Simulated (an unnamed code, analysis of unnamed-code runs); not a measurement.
**Can an added electron hop between Fe atoms in K2FeF5 (C2/m)?**

Aim: the energy barrier that a trapped electron meets when it moves from one Fe atom to another one nearby in K2FeF5 (C2/m). The model is a cell of 64 host atoms.

Calculated with the unnamed code; plane-wave PAW DFT, PBEsol+U; relaxation of all atoms of a supercell at fixed charge in a uniform background; PAW set soft_1.

Report form: the programs' logs are mostly left out.

## 1. Set-up

The cell holds 64 atoms: 16 K, 8 Fe and 40 F. Its edges and angles: a = 9.290 Å, b = 11.530 Å, c = 14.215 Å, α = 40.6°, β = 95.0°, γ = 85.4°. It derives from K2FeF5 (space group C2/m). Nearest the centre at fractional (0.500, 0.500, 0.500): F64 at 2.12 Å, F52 at 2.12 Å, F57 at 2.12 Å, F53 at 2.12 Å, F39 at 2.15 Å, F34 at 2.15 Å, Fe23 at 2.32 Å, Fe18 at 2.32 Å.

Hubbard terms: Fe d 4.0 eV. They were chosen, not fitted, to curb self-interaction in the shells named, the trial site's among them. The two sites are Fe18 and Fe23. The cell's shortest repeat is 9.3 Å. The host's moments were started ferromagnetic, high spin; both sites carry the same spin direction.

## 2. The cell without the carrier

The neutral cell is relaxed first, from small random displacements, so that bond lengths and moments with the carrier can be set beside those of a relaxed cell without it.

Input file neutral.relax/input.yaml:

```yaml
crystal:
  lattice:
    - [-3.43788964, 5.74881724, 6.4367545]
    - [9.56317507, 0.0, 6.44174617]
    - [13.00106471, 5.74881724, 0.00499167]
  atoms:
    - { symbol: K, position: [0.362971, 0.892061, 0.137029] }
    - { symbol: K, position: [0.362971, 0.892061, 0.637029] }
    - { symbol: K, position: [0.862971, 0.392061, 0.137029] }
    - { symbol: K, position: [0.862971, 0.392061, 0.637029] }
    - { symbol: K, position: [0.137029, 0.607939, 0.362971] }
    - { symbol: K, position: [0.137029, 0.607939, 0.862971] }
    - { symbol: K, position: [0.637029, 0.107939, 0.362971] }
    - { symbol: K, position: [0.637029, 0.107939, 0.862971] }
[... 52 atom lines left out ...]
    - { symbol: F, position: [0.09033, 0.985814, 0.151422] }
    - { symbol: F, position: [0.09033, 0.985814, 0.651422] }
    - { symbol: F, position: [0.59033, 0.485814, 0.151422] }
    - { symbol: F, position: [0.59033, 0.485814, 0.651422] }
basis:
  ecutwfc: 420
  xc_grid: 2
hamiltonian:
  xc: pbesol
  hubbard:
    sites: [{ species: Fe, l: d, u_eff: 4.0 }]
    projectors: ortho-atomic
  pseudopotentials: { kind: paw, paw: { folder: soft_1 }, xc_functional: pbe }
kpoints:
  mp_grid: { grid: [1, 1, 1] }
magnetization:
  spin_polarized: true
  initial_magnetization: 40
  spin_locking: { lock_magnetization: hard }
scf:
  occupations: { method: fermi_dirac, width: 0.01 }
  max_iter: 120
  lower_state_search: "off"
output:
  forces: true
relax:
  f_tol: 0.02
  max_steps: 70
  random_displacement: { amplitude: 0.04, seed: 3972 }
checkpoint:
  write: "../neutral.relax.run"
  compress: false
  write_wavefunctions: true
  write_every: 100000
```

Run with:

```
$ dft run input.yaml --threads 8 --pin off --max-ram 17899MiB --backend cpu --events-out ev --progress --plain --runs-dir out
```

Wall time 37 s (8 threads of Arm Neoverse V2, shared host); peak memory 2.2 GiB.

The largest displacement from an ideal site is 0.017 Å.

## 3. The electron on the first site

The nearest neighbour or neighbours of the site start displaced and the site's starting moment is changed by the carrier's spin, since a carrier doesn't trap itself in the undistorted lattice.

Input file A.relax/input.yaml:

```yaml
crystal:
  lattice:
    - [-3.43788964, 5.74881724, 6.4367545]
    - [9.56317507, 0.0, 6.44174617]
    - [13.00106471, 5.74881724, 0.00499167]
  atoms:
    - { symbol: K, position: [0.363304, 0.890538, 0.138233] }
    - { symbol: K, position: [0.363599, 0.890818, 0.638017] }
    - { symbol: K, position: [0.862809, 0.391822, 0.137163] }
    - { symbol: K, position: [0.862926, 0.391051, 0.637766] }
    - { symbol: K, position: [0.13687, 0.60692, 0.363753] }
    - { symbol: K, position: [0.137593, 0.607131, 0.864012] }
    - { symbol: K, position: [0.637046, 0.10702, 0.363731] }
    - { symbol: K, position: [0.63722, 0.107187, 0.863651] }
[... 52 atom lines left out ...]
    - { symbol: F, position: [0.090714, 0.985795, 0.151437] }
    - { symbol: F, position: [0.090357, 0.984586, 0.652048] }
    - { symbol: F, position: [0.590486, 0.484993, 0.152255] }
    - { symbol: F, position: [0.590432, 0.485529, 0.651854] }
total_charge: -1
basis:
  ecutwfc: 420
  xc_grid: 2
hamiltonian:
  xc: pbesol
  hubbard:
    sites: [{ species: Fe, l: d, u_eff: 4.0 }]
    projectors: ortho-atomic
  pseudopotentials: { kind: paw, paw: { folder: soft_1 }, xc_functional: pbe }
kpoints:
  mp_grid: { grid: [1, 1, 1] }
magnetization:
  spin_polarized: true
  initial_magnetization: 39
  spin_locking: { lock_magnetization: hard }
scf:
  occupations: { method: fermi_dirac, width: 0.01 }
  max_iter: 120
  lower_state_search: "off"
output:
  forces: true
relax:
  f_tol: 0.015
  max_steps: 70
  escape_saddle: false
checkpoint:
  write: "../A.relax.run"
  compress: false
  write_wavefunctions: true
  write_every: 100000
```

Wall time 2 min (8 threads); peak memory 2.2 GiB.

The steps of the relaxation:

| step | energy less that of the first step (eV) | largest force component (eV/Å) |
| --- | --- | --- |
| 1 | 0.0000 | 0.5816 |
| 2 | -0.1638 | 0.2214 |
| 3 | -0.2144 | 0.1017 |
| 4 | -0.2212 | 0.0548 |
| 5 | -0.2236 | 0.0214 |
| 6 | -0.2244 | 0.0120 |

The atoms that moved most (Å):

| atom | dx | dy | dz | length |
| --- | --- | --- | --- | --- |
| K11 | 0.051 | -0.002 | -0.132 | 0.141 |
| K2 | 0.061 | -0.004 | 0.116 | 0.131 |
| K5 | -0.066 | 0.096 | -0.034 | 0.121 |
| K8 | -0.064 | -0.093 | -0.037 | 0.119 |
| K16 | 0.055 | -0.075 | 0.021 | 0.096 |
| K13 | 0.057 | 0.074 | 0.020 | 0.096 |
| F37 | -0.030 | -0.055 | -0.042 | 0.075 |
| F40 | -0.032 | 0.049 | -0.037 | 0.069 |

The moves above count from the input, in which the site's nearest neighbours were already displaced; the distances below compare with the cell without the carrier.

Distances from Fe18 without and with the electron:

| atom | without (Å) | with (Å) |
| --- | --- | --- |
| F53 | 1.90 | 2.03 |
| F52 | 1.90 | 2.03 |
| F34 | 1.92 | 2.00 |
| F43 | 1.94 | 2.03 |
| F30 | 2.03 | 2.15 |
| F28 | 2.03 | 2.15 |

The largest changes of the moments are -0.52 μB on Fe18, -0.08 μB on F53 and -0.08 μB on F52. The largest part sits on the chosen site.

## 4. The electron on the second site

The same start is made on the second site, to get the end of the hop.

Input file B.relax/input.yaml:

```yaml
crystal:
  lattice:
    - [-3.43788964, 5.74881724, 6.4367545]
    - [9.56317507, 0.0, 6.44174617]
    - [13.00106471, 5.74881724, 0.00499167]
  atoms:
    - { symbol: K, position: [0.363304, 0.890538, 0.138233] }
    - { symbol: K, position: [0.363599, 0.890818, 0.638017] }
[... 31 atom lines left out ...]
    - { symbol: F, position: [0.364405, 0.306383, 0.637639] }
[... 4 atom lines left out ...]
    - { symbol: F, position: [0.641685, 0.688647, 0.358795] }
[... 12 atom lines left out ...]
    - { symbol: F, position: [0.65136, 0.271993, 0.590912] }
    - { symbol: F, position: [0.409571, 0.512946, 0.349498] }
[... 3 atom lines left out ...]
    - { symbol: F, position: [0.336017, 0.726727, 0.407412] }
[... 6 atom lines left out ...]
    - { symbol: F, position: [0.593324, 0.469899, 0.664269] }
total_charge: -1
basis:
  ecutwfc: 420
  xc_grid: 2
hamiltonian:
  xc: pbesol
  hubbard:
    sites: [{ species: Fe, l: d, u_eff: 4.0 }]
    projectors: ortho-atomic
  pseudopotentials: { kind: paw, paw: { folder: soft_1 }, xc_functional: pbe }
kpoints:
  mp_grid: { grid: [1, 1, 1] }
magnetization:
  spin_polarized: true
  initial_magnetization: 39
  spin_locking: { lock_magnetization: hard }
scf:
  occupations: { method: fermi_dirac, width: 0.01 }
  max_iter: 120
  lower_state_search: "off"
output:
  forces: true
relax:
  f_tol: 0.015
  max_steps: 70
  escape_saddle: false
checkpoint:
  write: "../B.relax.run"
  compress: false
  write_wavefunctions: true
  write_every: 100000
```

Wall time 98 s (8 threads); peak memory 2.2 GiB.

Distances from Fe23 without and with the electron:

| atom | without (Å) | with (Å) |
| --- | --- | --- |
| F64 | 1.90 | 2.03 |
| F57 | 1.90 | 2.03 |
| F39 | 1.92 | 2.00 |
| F46 | 1.94 | 2.03 |
| F32 | 2.03 | 2.15 |
| F27 | 2.03 | 2.15 |

The largest changes of the moments are -0.52 μB on Fe23, -0.08 μB on F64 and -0.08 μB on F57. The largest part sits on the chosen site.

## 5. Points on the line between the two structures

All atoms move on the straight line between the two relaxed structures, 3.94 amu^1/2 Å long in mass-weighted terms. Each point starts from the state of the point before, once from either end, so that both localised states can be followed; the midpoint is also started with the carrier shared.

Input file A.x0500/input.yaml:

```yaml
crystal:
  lattice:
    - [-3.43788964, 5.74881724, 6.4367545]
    - [9.56317507, 0.0, 6.44174617]
    - [13.00106471, 5.74881724, 0.00499167]
  atoms:
    - { symbol: K, position: [0.366509, 0.887039, 0.143224] }
    - { symbol: K, position: [0.36456, 0.896273, 0.636318] }
[... 31 atom lines left out ...]
    - { symbol: F, position: [0.360439, 0.302618, 0.641328] }
[... 4 atom lines left out ...]
    - { symbol: F, position: [0.639914, 0.695619, 0.360258] }
[... 12 atom lines left out ...]
    - { symbol: F, position: [0.659365, 0.27192, 0.592058] }
    - { symbol: F, position: [0.408392, 0.52217, 0.341622] }
[... 3 atom lines left out ...]
    - { symbol: F, position: [0.340788, 0.726288, 0.409508] }
[... 6 atom lines left out ...]
    - { symbol: F, position: [0.591951, 0.476341, 0.659763] }
total_charge: -1
basis:
  ecutwfc: 420
  xc_grid: 2
hamiltonian:
  xc: pbesol
  hubbard:
    sites: [{ species: Fe, l: d, u_eff: 4.0 }]
    projectors: ortho-atomic
  pseudopotentials: { kind: paw, paw: { folder: soft_1 }, xc_functional: pbe }
kpoints:
  mp_grid: { grid: [1, 1, 1] }
magnetization:
  spin_polarized: true
  initial_magnetization: 39
  spin_locking: { lock_magnetization: hard }
scf:
  occupations: { method: fermi_dirac, width: 0.01 }
  max_iter: 120
  lower_state_search: "off"
output:
  forces: true
  eigenvalues: true
  eigenstates: { localisation: true }
  write_density: true
  write_potential: true
  volumetric_format: npy
checkpoint:
  read: "../A.x0375.run"
  write: "../A.x0500.run"
  compress: false
  write_wavefunctions: true
  write_every: 100000
```

The job ended after 30 s (8 threads; peak memory 2.1 GiB; 3.8 min of CPU time).

States next to the filling edge at the first k-point, on the run's own zero (eigenstates.tsv). The participation number counts the atoms that a state is spread over, of 64; bands count from 0.

| spin | band | energy (eV) | occupation | participation | largest share on | share |
| --- | --- | --- | --- | --- | --- | --- |
| down | 252 | 2.020 | 1.00 | 16.2 | F46 | 0.10 |
| down | 253 | 2.037 | 1.00 | 11.2 | F52 | 0.16 |
| down | 254 | 2.038 | 1.00 | 10.0 | F39 | 0.20 |
| down | 255 | 2.060 | 1.00 | 7.1 | F57 | 0.19 |
| down | 256 | 5.393 | 0.60 | 3.2 | Fe23 | 0.39 |
| down | 257 | 5.402 | 0.40 | 3.2 | Fe18 | 0.39 |
| down | 258 | 5.830 | 0.00 | 7.6 | Fe19 | 0.21 |
| down | 259 | 5.835 | 0.00 | 7.7 | Fe22 | 0.21 |
| down | 260 | 5.942 | 0.00 | 5.7 | Fe19 | 0.27 |
| down | 261 | 5.952 | 0.00 | 5.7 | Fe22 | 0.27 |
| down | 262 | 5.960 | 0.00 | 6.2 | Fe20 | 0.20 |
| up | 290 | 2.771 | 1.00 | 26.8 | Fe20 | 0.05 |
| up | 291 | 2.784 | 1.00 | 26.6 | Fe21 | 0.05 |
| up | 292 | 3.121 | 1.00 | 12.5 | Fe18 | 0.14 |
| up | 293 | 3.141 | 1.00 | 12.1 | Fe23 | 0.14 |
| up | 294 | 3.221 | 1.00 | 14.9 | Fe18 | 0.16 |
| up | 295 | 3.222 | 1.00 | 15.0 | Fe23 | 0.16 |
| up | 296 | 8.694 | 0.00 | 62.6 | F42 | 0.02 |
| up | 297 | 10.305 | 0.00 | 57.7 | Fe23 | 0.02 |
| up | 298 | 10.381 | 0.00 | 47.5 | F35 | 0.03 |
| up | 299 | 11.056 | 0.00 | 37.4 | F42 | 0.05 |
| up | 300 | 11.085 | 0.00 | 35.7 | F41 | 0.06 |

Spin density in the ac plane at fractional y = 0.500, through the centre, with atoms of K and F within 0.45 Å of it.

Values in e/Å³, 13 rows by 16 columns, each cell a mean:
```
0.00 0.00 0.00 0.00 0.00 0.00 0.00 0.00 0.00 0.00 0.00 0.00 0.00 0.00 0.00 0.00
0.00 0.00 0.00 0.00 0.00 0.01 0.14 0.07 0.00 0.00 0.00 0.00 0.00 0.00 0.00 0.00
0.03 0.00 0.00 0.00 0.00 0.00 0.02 0.01 0.00 0.00 0.00 0.00 0.00 0.00 0.00 0.01
0.08 0.00 0.00 0.00 0.00 0.00 0.00 0.00 0.00 0.00 0.00 0.00 0.00 0.00 0.00 0.05
0.00 0.00 0.00 0.00 0.00 0.00 0.00 0.00 0.02 0.12 0.03 0.00 0.00 0.00 0.00 0.00
0.00 0.00 0.00 0.00 0.00 0.00 0.00 0.00 0.00 0.00 0.00 0.00 0.00 0.00 0.00 0.00
0.00 0.00 0.00 0.00 0.00 0.00 0.00 0.00 0.00 0.00 0.00 0.00 0.00 0.00 0.00 0.00
0.00 0.00 0.00 0.00 0.00 0.00 0.01 0.01 0.00 0.00 0.00 0.00 0.00 0.00 0.00 0.00
0.00 0.00 0.00 0.00 0.00 0.01 0.10 0.04 0.00 0.00 0.00 0.00 0.00 0.00 0.00 0.00
0.10 0.01 0.00 0.00 0.00 0.00 0.00 0.00 0.00 0.00 0.00 0.00 0.00 0.00 0.00 0.06
0.01 0.00 0.00 0.00 0.00 0.00 0.00 0.00 0.01 0.06 0.02 0.00 0.00 0.00 0.00 0.01
0.00 0.00 0.00 0.00 0.00 0.00 0.00 0.00 0.02 0.12 0.02 0.00 0.00 0.00 0.00 0.00
0.00 0.00 0.00 0.00 0.00 0.00 0.00 0.00 0.00 0.00 0.00 0.00 0.00 0.00 0.00 0.00
```
Columns run along a (9.3 Å), rows up along c (14.2 Å). Atoms in or near the plane, at fractional coordinates: K at (0.69, 0.31), K at (0.70, 0.80), K at (0.30, 0.20), K at (0.31, 0.69), F at (0.00, 0.25), F at (0.00, 0.75), F at (0.41, 0.34), F at (0.41, 0.85), F at (0.59, 0.15), F at (0.59, 0.66).

Valence density in the ac plane at fractional y = 0.500, through the centre, with atoms of K and F within 0.45 Å of it. It is the smooth field of the valence electrons, not physical close to the nuclei.

Ten steps, logarithmic in the rise over the least value, from '_' (0 e/Å³) to '@' (11 e/Å³), each cell a mean:
```
____..------..______________________________________
__..--==++==::..__..::::..__________________________
__..::----::....::++##%%++::..__..::----::__________
______________..--**@@@@**--....==**##**++::________
++==::__________..--++==--..__::++######++::____::==
@@%%==..______........________..--==++==::____::++%%
%%**--..__::==****++--..____..::::....________::++%%
::..____..--**######==....--++##**==..__________..::
__________--++****++::..::==%%@@%%++::____......____
____________..::::..____..--++++==::....--====--..__
____________________________....______..--++++--::__
______________________________________....::::..____
____..------::______________________________________
__..--==++==--..__..::::..__________________________
__..::------....::++####++::..__..--==--::__________
______________..--**@@@@**--..::++######++::________
==--::__________::--++++--....::++######++::____::==
@@##==..____..::::::....______..--======::____::++%%
%%**--..__::==****++--..____..........________::++%%
::::____..==**####**==....--++##**==..__________..::
__________--++****==::..::++%%@@%%++::____......____
____________........____..--++**++::....::--==--..__
____________________________......____..--====--..__
________________________________________..::::..____
```
Columns run along a (9.3 Å), rows up along c (14.2 Å). Atoms in or near the plane, at fractional coordinates: K at (0.69, 0.31), K at (0.70, 0.80), K at (0.30, 0.20), K at (0.31, 0.69), F at (0.00, 0.25), F at (0.00, 0.75), F at (0.41, 0.34), F at (0.41, 0.85), F at (0.59, 0.15), F at (0.59, 0.66).

Electrostatic potential energy in the ac plane at fractional y = 0.500, through the centre, with atoms of K and F within 0.45 Å of it. With pseudopotentials it is smooth inside the atoms' cores, unlike the true potential.

Ten even steps from '_' (-36 eV) to '@' (11 eV), each cell a mean:
```
@@@@%%######%%@@@@@@@@@@@@@@@@@@@@@@@@@@@@@@@@@@@@@@
@@@@##++++**%%@@@@@@@@@@@@@@@@@@@@@@@@@@@@@@@@@@@@@@
@@@@%%####%%%%@@@@##--::**@@@@@@@@%%####%%@@@@@@@@@@
@@@@@@@@@@@@@@@@@@==____==@@@@%%**::__..++%%@@@@@@@@
##%%@@@@@@@@@@@@@@@@####@@@@@@%%==______==%%@@@@@@%%
__::%%@@@@@@@@%%%%@@@@@@@@@@@@@@##++++**%%@@@@@@**__
..++@@@@@@%%**----==##@@@@@@@@@@@@@@@@@@@@@@@@@@##::
@@@@@@@@@@##::____..**%%@@@@**--++%%@@@@@@@@@@@@@@@@
@@@@@@@@@@##==::::==%%@@@@##..__..##@@@@@@%%%%%%@@@@
@@@@@@@@@@@@%%%%%%@@@@@@@@@@##**%%@@@@%%##****##%%@@
@@@@@@@@@@@@@@@@@@@@@@@@@@@@@@@@@@@@@@%%##++++##%%@@
@@@@@@@@@@@@@@@@@@@@@@@@@@@@@@@@@@@@@@@@%%%%%%%%@@@@
@@@@%%##**##%%@@@@@@@@@@@@@@@@@@@@@@@@@@@@@@@@@@@@@@
@@@@##++==++##@@@@@@@@@@@@@@@@@@@@@@@@@@@@@@@@@@@@@@
@@@@%%######%%@@@@##----##@@@@@@%%##**##%%@@@@@@@@@@
@@@@@@@@@@@@@@@@@@==____==@@@@%%++..__..==%%@@@@@@@@
##%%@@@@@@@@@@@@@@%%####@@@@@@%%==____..++%%@@@@@@%%
__::%%@@@@@@@@%%%%%%@@@@@@@@@@@@##**++**%%@@@@@@**__
..++@@@@@@%%++--::==##@@@@@@@@@@@@@@@@@@@@@@@@@@##::
@@@@@@@@%%**..____..**%%@@@@**--++%%@@@@@@@@@@@@@@@@
@@@@@@@@@@##++::--++%%@@@@##..__..##@@@@@@%%%%@@@@@@
@@@@@@@@@@@@%%%%%%@@@@@@@@@@##++##@@@@@@%%****##%%@@
@@@@@@@@@@@@@@@@@@@@@@@@@@@@@@@@@@@@@@%%##++++##%%@@
@@@@@@@@@@@@@@@@@@@@@@@@@@@@@@@@@@@@@@@@%%%%%%%%@@@@
```
Columns run along a (9.3 Å; values clipped at the 3rd and 97th percentile), rows up along c (14.2 Å). Atoms in or near the plane, at fractional coordinates: K at (0.69, 0.31), K at (0.70, 0.80), K at (0.30, 0.20), K at (0.31, 0.69), F at (0.00, 0.25), F at (0.00, 0.75), F at (0.41, 0.34), F at (0.41, 0.85), F at (0.59, 0.15), F at (0.59, 0.66).

Free energies from the first end:

| started from | fraction | energy (eV) | moment change on Fe18 (μB) | on Fe23 (μB) |
| --- | --- | --- | --- | --- |
| first site | 0 | 0.000 | -0.52 | -0.01 |
| first site | 0.125 | 0.022 | -0.48 | -0.01 |
| first site | 0.25 | 0.054 | -0.39 | -0.07 |
| first site | 0.375 | 0.072 | -0.30 | -0.14 |
| first site | 0.5 | 0.078 | -0.22 | -0.22 |
| first site | 0.625 | 0.072 | -0.14 | -0.30 |
| second site | 0.875 | 0.022 | -0.01 | -0.48 |
| second site | 0.75 | 0.054 | -0.07 | -0.39 |
| second site | 0.625 | 0.072 | -0.14 | -0.30 |
| second site | 0.5 | 0.078 | -0.22 | -0.22 |
| second site | 0.375 | 0.072 | -0.30 | -0.14 |
| shared | 0.5 | 0.078 | -0.22 | -0.22 |
| second site | 1 | 0.000 | -0.01 | -0.52 |

## 6. Results

- barrier forward: 0.08 eV
- barrier backward: 0.08 eV
- distance of the two sites without the carrier: 4.65 Å
- carrier at the midpoint: shared

What this shows: On this line the electron must cross 0.08 eV to hop 4.65 Å; both ends have the same energy within 0.005 eV. At the midpoint the lowest state found shares the carrier between both sites, and no finished start kept it on one. That fits an adiabatic hop but does not prove it, since self-interaction left by this U favours sharing too. With an assumed attempt frequency of 1e13 per second the rate at 300 K would be 5e+11 per second for this barrier, if every crossing succeeded. A straight line need not be the lowest path, so the true barrier at this U can be lower, or higher if the ends can still break their symmetry. A shorter hop, 4.06 Å to Fe24, was not computed. No run compares the localised electron with one spread in the band, so its binding is unknown and the barrier may exceed it. The magnetic order was assumed and need not be the ground state. The total moment is locked, so a carrier of the other spin direction was not tried. The program's search for lower electronic states was switched off in all runs, so that each state is followed; none is shown to be the lowest at its structure. No image-charge correction is applied; it nearly cancels along the line while the charge stays localised. Limits: sampling at the zone centre alone can move energies of charged and open-shell states by tenths of an eV or more in cells of this size; gap and trapping depend on the U chosen (Fe d 4.0 eV).

[Logs are printed without paths, hosts, clocks, repeated set-up lines and the standing remarks that a program may print on its own settings, such as how far it seeks lower states.]

[Hosts, paths, dates, database ids (printed as entryN), source tags and the programs' standing remarks are cut or masked in the printed files.]
